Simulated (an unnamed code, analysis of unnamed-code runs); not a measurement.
**Mg2TiO4 (Imma), nudged elastic band: H transfer from O to O (q = +1)**

Wanted: path and barrier of a jump of H in Mg2TiO4 (Imma) at charge +1. The case: H transfer from O to O, in a cell of 56 host atoms with 1 H put in.

Program: the unnamed code. Level of theory: plane-wave PAW DFT, PBEsol; nudged elastic band between two relaxed defect structures at fixed charge in a uniform background. Results are calculated unless marked as measured.

Most raw output is cut from this account.

## (1) Set-up

The cell holds 57 atoms: 16 Mg, 8 Ti, 32 O and 1 H. Cell: a = 8.408 Å, b = 8.408 Å, c = 8.478 Å, α = 90.0°, β = 90.0°, γ = 89.7°. It derives from Mg2TiO4 (space group Imma). Nearest the centre at fractional (0.622, 0.510, 0.386): H57 at 0.37 Å, O36 at 1.36 Å, O32 at 1.36 Å, Ti24 at 1.42 Å, Mg8 at 1.57 Å, O28 at 2.32 Å, O40 at 2.40 Å, Ti20 at 2.49 Å. The cell carries charge +1.

The cell's shortest repeat is 8.4 Å.

## (2) Relaxation of the start point, charge +1

A barrier is counted from a minimum, so both ends are relaxed first. Small random displacements break the symmetry of the ideal sites, so that the defect can distort if it gains by it. The charge of +1 is set by the electron count, and a uniform background keeps the cell neutral.

Input file qp1.start/input.yaml:

```yaml
crystal:
  lattice:
    - [5.93160526, 5.95895149, 0.0]
    - [-5.93160526, 5.95895149, 0.0]
    - [0.0, 0.0, 8.47824647]
  atoms:
    - { symbol: Mg, position: [0.375, 0.375, 0.13611587] }
    - { symbol: Mg, position: [0.375, 0.875, 0.63611587] }
    - { symbol: Mg, position: [0.875, 0.375, 0.63611587] }
    - { symbol: Mg, position: [0.875, 0.875, 0.13611587] }
    - { symbol: Mg, position: [0.25, 0.0, 0.25] }
    - { symbol: Mg, position: [0.25, 0.5, 0.75] }
    - { symbol: Mg, position: [0.75, 0.0, 0.75] }
    - { symbol: Mg, position: [0.75, 0.5, 0.25] }
[... 45 atom lines left out ...]
    - { symbol: O, position: [0.48712461, 0.76287539, 0.00194585] }
    - { symbol: O, position: [0.98712461, 0.26287539, 0.00194585] }
    - { symbol: O, position: [0.98712461, 0.76287539, 0.50194585] }
    - { symbol: H, position: [0.591127, 0.509481, 0.354909] }
total_charge: 1
basis:
  ecutwfc: 420
  xc_grid: 2
hamiltonian:
  xc: pbesol
kpoints:
  mp_grid: { grid: [1, 1, 1], shift: [0.25, 0.25, 0.25] }
scf:
  occupations: { method: fixed }
  max_iter: 100
output:
  forces: true
relax:
  f_tol: 0.02
  max_steps: 70
  random_displacement: { amplitude: 0.03, seed: 3116 }
```

The run is started by

```bash
$ dft run input.yaml --threads 4 --pin off --max-ram 14131MiB --backend cpu --events-out ev --progress --plain --runs-dir out
```

The job ended after 1.8 min (4 threads of Arm Neoverse V1, shared host; peak memory 1.1 GiB).

Relaxation path:

| step | energy less that of the first step (eV) | largest force component (eV/Å) |
| --- | --- | --- |
| 1 | 0.0000 | 10.9700 |
| 2 | -2.0487 | 4.8515 |
| 3 | -2.7859 | 0.6752 |
| 4 | -2.9024 | 0.7002 |
| 5 | -3.0593 | 0.9723 |
| 6 | -3.2424 | 0.9799 |
| 7 | -3.4648 | 0.7529 |
| 8 | -3.6365 | 1.6481 |
| 9 | -3.8825 | 0.6816 |
| 10 | -3.9806 | 0.5044 |
| 11 | -4.0061 | 0.4851 |
| 12 | -4.0275 | 0.3242 |
| 13 | -4.0320 | 0.1190 |
| 14 | -4.0432 | 0.0625 |
| 15 | -4.0438 | 0.0185 |
| 16 | -4.0438 | 0.0185 |

The atoms that moved most (Å, from the sites as typed, ahead of the random displacement, the mean shift of all atoms taken out):

```csv
atom,dx,dy,dz,length
H57,0.653,-0.812,-0.856,1.348
Mg8,0.037,0.211,0.030,0.216
O36,0.149,-0.086,-0.095,0.196
Mg1,-0.085,-0.141,-0.090,0.188
Ti24,0.001,0.079,0.168,0.186
O43,-0.147,0.011,0.054,0.157
Ti20,-0.008,0.097,0.018,0.099
Ti21,-0.021,0.089,0.036,0.099
```

Neighbours of H57 at the end:

```csv
atom,distance (Å)
O36,1.013
O43,1.719
Mg8,1.951
Mg1,2.166
Mg15,2.451
O53,2.479
Ti24,2.541
O27,2.555
```

This step gave:

- free energy: -68438.0940 eV
- r.m.s. move of the farther half of the atoms: 0.03518 Å
- largest move from the ideal geometry of this structure, a common shift of the far atoms taken out: 1.377 Å

The relaxation gained 4.044 eV and ended with a largest force component of 0.019 eV/Å.

## (3) Relaxation of the end point, charge +1

The end point is relaxed in the same cell and settings, so that the two energies compare. Atoms more than 3.2 Å from the middle of the hop start where the first relaxation left them, the nearer ones on or close to their ideal places, with small random displacements.

Input file qp1.end/input.yaml:

```yaml
crystal:
  lattice:
    - [5.93160526, 5.95895149, 0.0]
    - [-5.93160526, 5.95895149, 0.0]
    - [0.0, 0.0, 8.47824647]
  atoms:
    - { symbol: Mg, position: [0.375, 0.375, 0.13611587] }
    - { symbol: Mg, position: [0.37647078, 0.87313206, 0.63489611] }
[... 5 atom lines left out ...]
    - { symbol: Mg, position: [0.75, 0.5, 0.25] }
[... 3 atom lines left out ...]
    - { symbol: Mg, position: [0.5, 0.75, 0.25] }
[... 7 atom lines left out ...]
    - { symbol: Ti, position: [0.75, 0.75, 0.5] }
[... 3 atom lines left out ...]
    - { symbol: Ti, position: [0.5, 0.5, 0.5] }
[... 3 atom lines left out ...]
    - { symbol: O, position: [0.51287539, 0.73712461, 0.49805415] }
[... 3 atom lines left out ...]
    - { symbol: O, position: [0.73712461, 0.51287539, 0.49805415] }
[... 3 atom lines left out ...]
    - { symbol: O, position: [0.50722809, 0.50722809, 0.27354562] }
[... 3 atom lines left out ...]
    - { symbol: O, position: [0.74277191, 0.74277191, 0.27354562] }
[... 2 atom lines left out ...]
    - { symbol: O, position: [0.75722809, 0.25722809, 0.22645438] }
[... 5 atom lines left out ...]
    - { symbol: O, position: [0.49277191, 0.49277191, 0.72645438] }
[... 3 atom lines left out ...]
    - { symbol: O, position: [0.48712461, 0.26287539, 0.50194585] }
[... 3 atom lines left out ...]
    - { symbol: H, position: [0.653453, 0.510953, 0.416223] }
total_charge: 1
basis:
  ecutwfc: 420
  xc_grid: 2
hamiltonian:
  xc: pbesol
kpoints:
  mp_grid: { grid: [1, 1, 1], shift: [0.25, 0.25, 0.25] }
scf:
  occupations: { method: fixed }
  max_iter: 100
output:
  forces: true
relax:
  f_tol: 0.02
  max_steps: 70
  random_displacement: { amplitude: 0.01, seed: 3116 }
```

Run time: 1.8 min. Hardware: 4 threads; peak memory 1.1 GiB.

Step by step:

```csv
step,energy less that of the first step (eV),largest force component (eV/Å)
1,0.0000,6.5789
2,-1.9279,2.9350
3,-2.5283,1.8640
4,-2.8311,0.7857
5,-3.0286,0.9188
6,-3.1983,0.6367
7,-3.3016,1.0446
8,-3.4352,0.4251
9,-3.5151,0.3651
10,-3.5219,0.9471
11,-3.5612,0.2506
12,-3.5667,0.2494
13,-3.5736,0.1271
14,-3.5765,0.0825
15,-3.5776,0.0221
16,-3.5778,0.0134
```

The atoms that moved most (Å, from the sites as typed, ahead of the random displacement):

```
atom      dx      dy      dz  length
 H57   1.338  -0.184   0.041   1.351
 O32   0.226  -0.189  -0.050   0.299
 Mg8  -0.125   0.066  -0.174   0.224
Ti20  -0.132   0.145  -0.032   0.199
 Mg3   0.086   0.022   0.136   0.163
 O51  -0.125  -0.048  -0.009   0.134
 O43  -0.092   0.051   0.080   0.132
Ti24  -0.113  -0.044  -0.016   0.122
```

Neighbours of H57 at the end:

```
atom  distance (Å)
 O32         1.005
 O43         1.838
 Mg8         1.974
 Mg3         2.247
Mg15         2.480
Ti24         2.530
 O53         2.566
 O25         2.599
 O36         2.633
```

This step gave:

| Quantity | Value |
| --- | --- |
| free energy | -68437.7261 eV |
| r.m.s. move of the farther half of the atoms | 0.03165 Å |
| largest move from the ideal geometry of this structure, a common shift of the far atoms taken out | 1.366 Å |

The relaxation gained 3.578 eV and ended with a largest force component of 0.013 eV/Å. The end lies 0.368 eV above the start.

## (4) Nudged elastic band, charge +1

5 movable images are laid between the ends on a pair-potential path, which keeps atoms from colliding in the first guess. Each image feels the true force across the path and a spring force along it. The highest image is set to climb to the top of the path.

This step: plane-wave PAW DFT, PBEsol; nudged elastic band between two relaxed defect structures at fixed charge in a uniform background.

Input file qp1.neb/input.yaml:

```yaml
crystal:
  lattice:
    - [5.93160526, 5.95895149, 0.0]
    - [-5.93160526, 5.95895149, 0.0]
    - [0.0, 0.0, 8.47824647]
  atoms:
    - { symbol: Mg, position: [0.35593944, 0.36989235, 0.12556935] }
    - { symbol: Mg, position: [0.37606322, 0.87539775, 0.63695152] }
    - { symbol: Mg, position: [0.873904, 0.37613273, 0.63673099] }
    - { symbol: Mg, position: [0.87549818, 0.87856844, 0.13731215] }
    - { symbol: Mg, position: [0.24818457, -0.00182774, 0.25233219] }
    - { symbol: Mg, position: [0.24537793, 0.50098839, 0.75013504] }
    - { symbol: Mg, position: [0.74889716, 0.00132618, 0.75352125] }
    - { symbol: Mg, position: [0.77077468, 0.51413462, 0.25360948] }
    - { symbol: Mg, position: [-0.00334088, 0.25123133, 0.25345764] }
    - { symbol: Mg, position: [-0.00044702, 0.7522361, 0.75138832] }
    - { symbol: Mg, position: [0.4968643, 0.24631911, 0.75360909] }
    - { symbol: Mg, position: [0.50180528, 0.75117652, 0.24919808] }
    - { symbol: Mg, position: [0.12351261, 0.12629512, 0.8651556] }
    - { symbol: Mg, position: [0.12959457, 0.62784297, 0.3675031] }
    - { symbol: Mg, position: [0.6256718, 0.12197017, 0.36789132] }
    - { symbol: Mg, position: [0.62783425, 0.62924728, 0.87158344] }
    - { symbol: Ti, position: [0.25707369, 0.25516141, 0.49940383] }
    - { symbol: Ti, position: [0.25418366, 0.75553314, -0.00124641] }
    - { symbol: Ti, position: [0.75327211, 0.2558741, -0.00099987] }
    - { symbol: Ti, position: [0.75745963, 0.75842432, 0.50217971] }
    - { symbol: Ti, position: [0.00569042, 0.00881847, 0.50428566] }
    - { symbol: Ti, position: [0.00202226, 0.50752183, -0.00053121] }
    - { symbol: Ti, position: [0.50181463, 0.00634482, 0.00433811] }
    - { symbol: Ti, position: [0.50672105, 0.50613871, 0.51991649] }
    - { symbol: O, position: [0.01230476, 0.2387276, 0.50058843] }
    - { symbol: O, position: [0.01174725, 0.73907529, 0.99943114] }
    - { symbol: O, position: [0.50914359, 0.23870536, 0.99954475] }
    - { symbol: O, position: [0.50875139, 0.73167461, 0.49462604] }
    - { symbol: O, position: [0.23682214, 0.01342671, 0.50054034] }
    - { symbol: O, position: [0.23491847, 0.5152779, 0.99322333] }
    - { symbol: O, position: [0.73662864, 0.01827232, 1.00251794] }
    - { symbol: O, position: [0.73574628, 0.5134511, 0.49792684] }
    - { symbol: O, position: [0.00449097, 0.00905426, 0.27766962] }
    - { symbol: O, position: [0.00467949, 0.50860909, 0.77426801] }
    - { symbol: O, position: [0.50723769, 0.00635048, 0.7766593] }
    - { symbol: O, position: [0.51252101, 0.48704363, 0.26236852] }
    - { symbol: O, position: [0.24023779, 0.24110551, 0.27599591] }
    - { symbol: O, position: [0.24262197, 0.74343977, 0.77330947] }
    - { symbol: O, position: [0.73983924, 0.24666701, 0.77654408] }
    - { symbol: O, position: [0.74130226, 0.74664053, 0.27445861] }
    - { symbol: O, position: [0.25599462, 0.25909361, 0.72727373] }
    - { symbol: O, position: [0.26097961, 0.75444449, 0.22659593] }
    - { symbol: O, position: [0.74569432, 0.27013023, 0.23288039] }
    - { symbol: O, position: [0.7545216, 0.75758889, 0.7268459] }
    - { symbol: O, position: [0.2686184, 0.48874407, 0.5028259] }
    - { symbol: O, position: [0.26134706, 0.98828865, 0.00406773] }
    - { symbol: O, position: [0.76539167, 0.49141717, 0.00627275] }
    - { symbol: O, position: [0.7614071, 0.98758254, 0.50592099] }
    - { symbol: O, position: [0.49424421, 0.49372912, 0.73377093] }
    - { symbol: O, position: [0.49159602, 0.99361253, 0.22909894] }
    - { symbol: O, position: [1.00245011, 0.49333545, 0.22787193] }
    - { symbol: O, position: [0.99037685, 0.99381679, 0.72905251] }
    - { symbol: O, position: [0.4889048, 0.26439713, 0.50517695] }
    - { symbol: O, position: [0.4870341, 0.76442247, 0.00434576] }
    - { symbol: O, position: [0.98357819, 0.26276938, 0.00578281] }
    - { symbol: O, position: [0.98581651, 0.76253605, 0.50335742] }
    - { symbol: H, position: [0.5779864, 0.38590332, 0.25398085] }
total_charge: 1
basis:
  ecutwfc: 420
  xc_grid: 2
hamiltonian:
  xc: pbesol
kpoints:
  mp_grid: { grid: [1, 1, 1], shift: [0.25, 0.25, 0.25] }
scf:
  occupations: { method: fixed }
  max_iter: 100
output:
  forces: true
neb:
  images: 5
  f_tol: 0.04
  climbing: true
  initial_path: idpp
  max_iterations: 45
  order_check: false
  final_atoms:
    - { symbol: Mg, position: [0.37396149, 0.37703713, 0.13822224] }
    - { symbol: Mg, position: [0.37721729, 0.87541448, 0.63934555] }
[... 5 atom lines left out ...]
    - { symbol: Mg, position: [0.74547405, 0.51669904, 0.23087945] }
[... 3 atom lines left out ...]
    - { symbol: Mg, position: [0.4956368, 0.75376157, 0.25089813] }
[... 7 atom lines left out ...]
    - { symbol: Ti, position: [0.75158471, 0.77388561, 0.49759846] }
[... 3 atom lines left out ...]
    - { symbol: Ti, position: [0.48725487, 0.50640655, 0.49942896] }
[... 3 atom lines left out ...]
    - { symbol: O, position: [0.51553114, 0.73576623, 0.49940792] }
[... 3 atom lines left out ...]
    - { symbol: O, position: [0.74083048, 0.47857396, 0.49346697] }
[... 3 atom lines left out ...]
    - { symbol: O, position: [0.50700195, 0.51149988, 0.27446856] }
[... 3 atom lines left out ...]
    - { symbol: O, position: [0.7401697, 0.7479054, 0.27475113] }
[... 2 atom lines left out ...]
    - { symbol: O, position: [0.75429126, 0.26988286, 0.2372061] }
[... 1 atom line left out ...]
    - { symbol: O, position: [0.26063492, 0.49069472, 0.50215801] }
[... 7 atom lines left out ...]
    - { symbol: O, position: [0.4825377, 0.26398197, 0.50184321] }
[... 3 atom lines left out ...]
    - { symbol: H, position: [0.75126963, 0.38333857, 0.42243328] }
```

Wall time 24 min (4 threads); peak memory 3.7 GiB.

Images along the path:

```
image  path (Å)  energy (eV)     H57: x, y, z (Å)
    0     0.000       0.0000  1.139, 5.744, 2.153
    1     0.676       0.1143  1.645, 5.748, 1.963
    2     1.353       0.0623  1.877, 5.820, 2.367
    3     2.029       0.2412  2.182, 6.097, 2.864
    4     2.705       0.1855  2.628, 6.458, 3.107
    5     3.381       0.5477  2.283, 6.618, 3.265
    6     3.877       0.3678  2.182, 6.761, 3.581
```

Numbers from this step:

```yaml
free_energy: -68437.5462 eV
barrier_forward: 0.5477 eV
barrier_backward: 0.1799 eV
end_less_start: 0.3678 eV
hop_length: 2.040 Å
```

Track of the atom that was set to move:

```csv
image,x (Å),y (Å),z (Å),nearest neighbour,distance (Å)
0,1.139,5.744,2.153,O,1.013
1,1.645,5.748,1.963,O,1.051
2,1.877,5.82,2.367,O,1.003
3,2.182,6.097,2.864,O,0.99
4,2.628,6.458,3.107,O,0.993
5,2.283,6.618,3.265,O,1.213
6,2.182,6.761,3.581,O,1.005
```

The band met its tolerance of 0.04 eV/Å after 24 iterations, with image 5 on top (the start counts as 0). H57, which moves farthest between the ends, has 1 O at 1.01 Å nearest at the start and 2 O at 1.21 to 1.30 Å at the top. The path has 3 maxima, and only the highest was climbed; it lies 0.36 eV above the dip at image 4. In at least one step between neighbouring images a covalent bond changes partner or an atom goes far. The images sample such a step coarsely, so the top may lie higher.

## (5) Single point at the start point, PBEsol, denser k-mesh

Three single points on a mesh of more k-points (start, top, end) test the sampling. The start is shown; top and end are run alike.

This step: plane-wave PAW DFT, PBEsol; single point of a defect supercell on a structure of the PBEsol path.

Input file qp1.start.mesh/input.yaml:

```yaml
crystal:
  lattice:
    - [5.93160526, 5.95895149, 0.0]
    - [-5.93160526, 5.95895149, 0.0]
    - [0.0, 0.0, 8.47824647]
  atoms:
    - { symbol: Mg, position: [0.35593944, 0.36989235, 0.12556935] }
    - { symbol: Mg, position: [0.37606322, 0.87539775, 0.63695152] }
[... 5 atom lines left out ...]
    - { symbol: Mg, position: [0.77077468, 0.51413462, 0.25360948] }
[... 3 atom lines left out ...]
    - { symbol: Mg, position: [0.50180528, 0.75117652, 0.24919808] }
[... 7 atom lines left out ...]
    - { symbol: Ti, position: [0.75745963, 0.75842432, 0.50217971] }
[... 3 atom lines left out ...]
    - { symbol: Ti, position: [0.50672105, 0.50613871, 0.51991649] }
[... 3 atom lines left out ...]
    - { symbol: O, position: [0.50875139, 0.73167461, 0.49462604] }
[... 3 atom lines left out ...]
    - { symbol: O, position: [0.73574628, 0.5134511, 0.49792684] }
[... 3 atom lines left out ...]
    - { symbol: O, position: [0.51252101, 0.48704363, 0.26236852] }
[... 3 atom lines left out ...]
    - { symbol: O, position: [0.74130226, 0.74664053, 0.27445861] }
[... 2 atom lines left out ...]
    - { symbol: O, position: [0.74569432, 0.27013023, 0.23288039] }
[... 1 atom line left out ...]
    - { symbol: O, position: [0.2686184, 0.48874407, 0.5028259] }
[... 7 atom lines left out ...]
    - { symbol: O, position: [0.4889048, 0.26439713, 0.50517695] }
[... 3 atom lines left out ...]
    - { symbol: H, position: [0.5779864, 0.38590332, 0.25398085] }
total_charge: 1
basis:
  ecutwfc: 420
  xc_grid: 2
hamiltonian:
  xc: pbesol
kpoints:
  mp_grid: { grid: [2, 2, 2], shift: [0.5, 0.5, 0.5] }
scf:
  occupations: { method: fixed }
  max_iter: 100
output:
  forces: true
  eigenvalues: true
checkpoint:
  write: "../qp1.start.mesh.run"
  compress: false
  write_wavefunctions: false
  write_every: 100000
```

It took 35 s on 4 threads; peak memory 3.1 GiB.

Numbers from this step:

- free energy: -68438.0331 eV

## (6) Barrier from single points, PBEsol, denser k-mesh

Analysis of the runs above: barrier from PBEsol single points on the PBEsol path.

It gives:

```yaml
barrier_forward: 0.5475 eV
barrier_backward: 0.1837 eV
end_less_start: 0.3638 eV
```

This gives 0.548 eV against the band's 0.548 eV (backward 0.184 against 0.180 eV). This mesh holds only the band's own point and its sign variants, so it tests the average over those and no finer sampling.

(Continued in part 2 of 2.)

[Logs are printed without paths, hosts, clocks, repeated set-up lines and the standing remarks that a program may print on its own settings, such as how far it seeks lower states.]

[Hosts, paths, dates, database ids (printed as entryN), source tags and the programs' standing remarks are cut or masked in the printed files.]
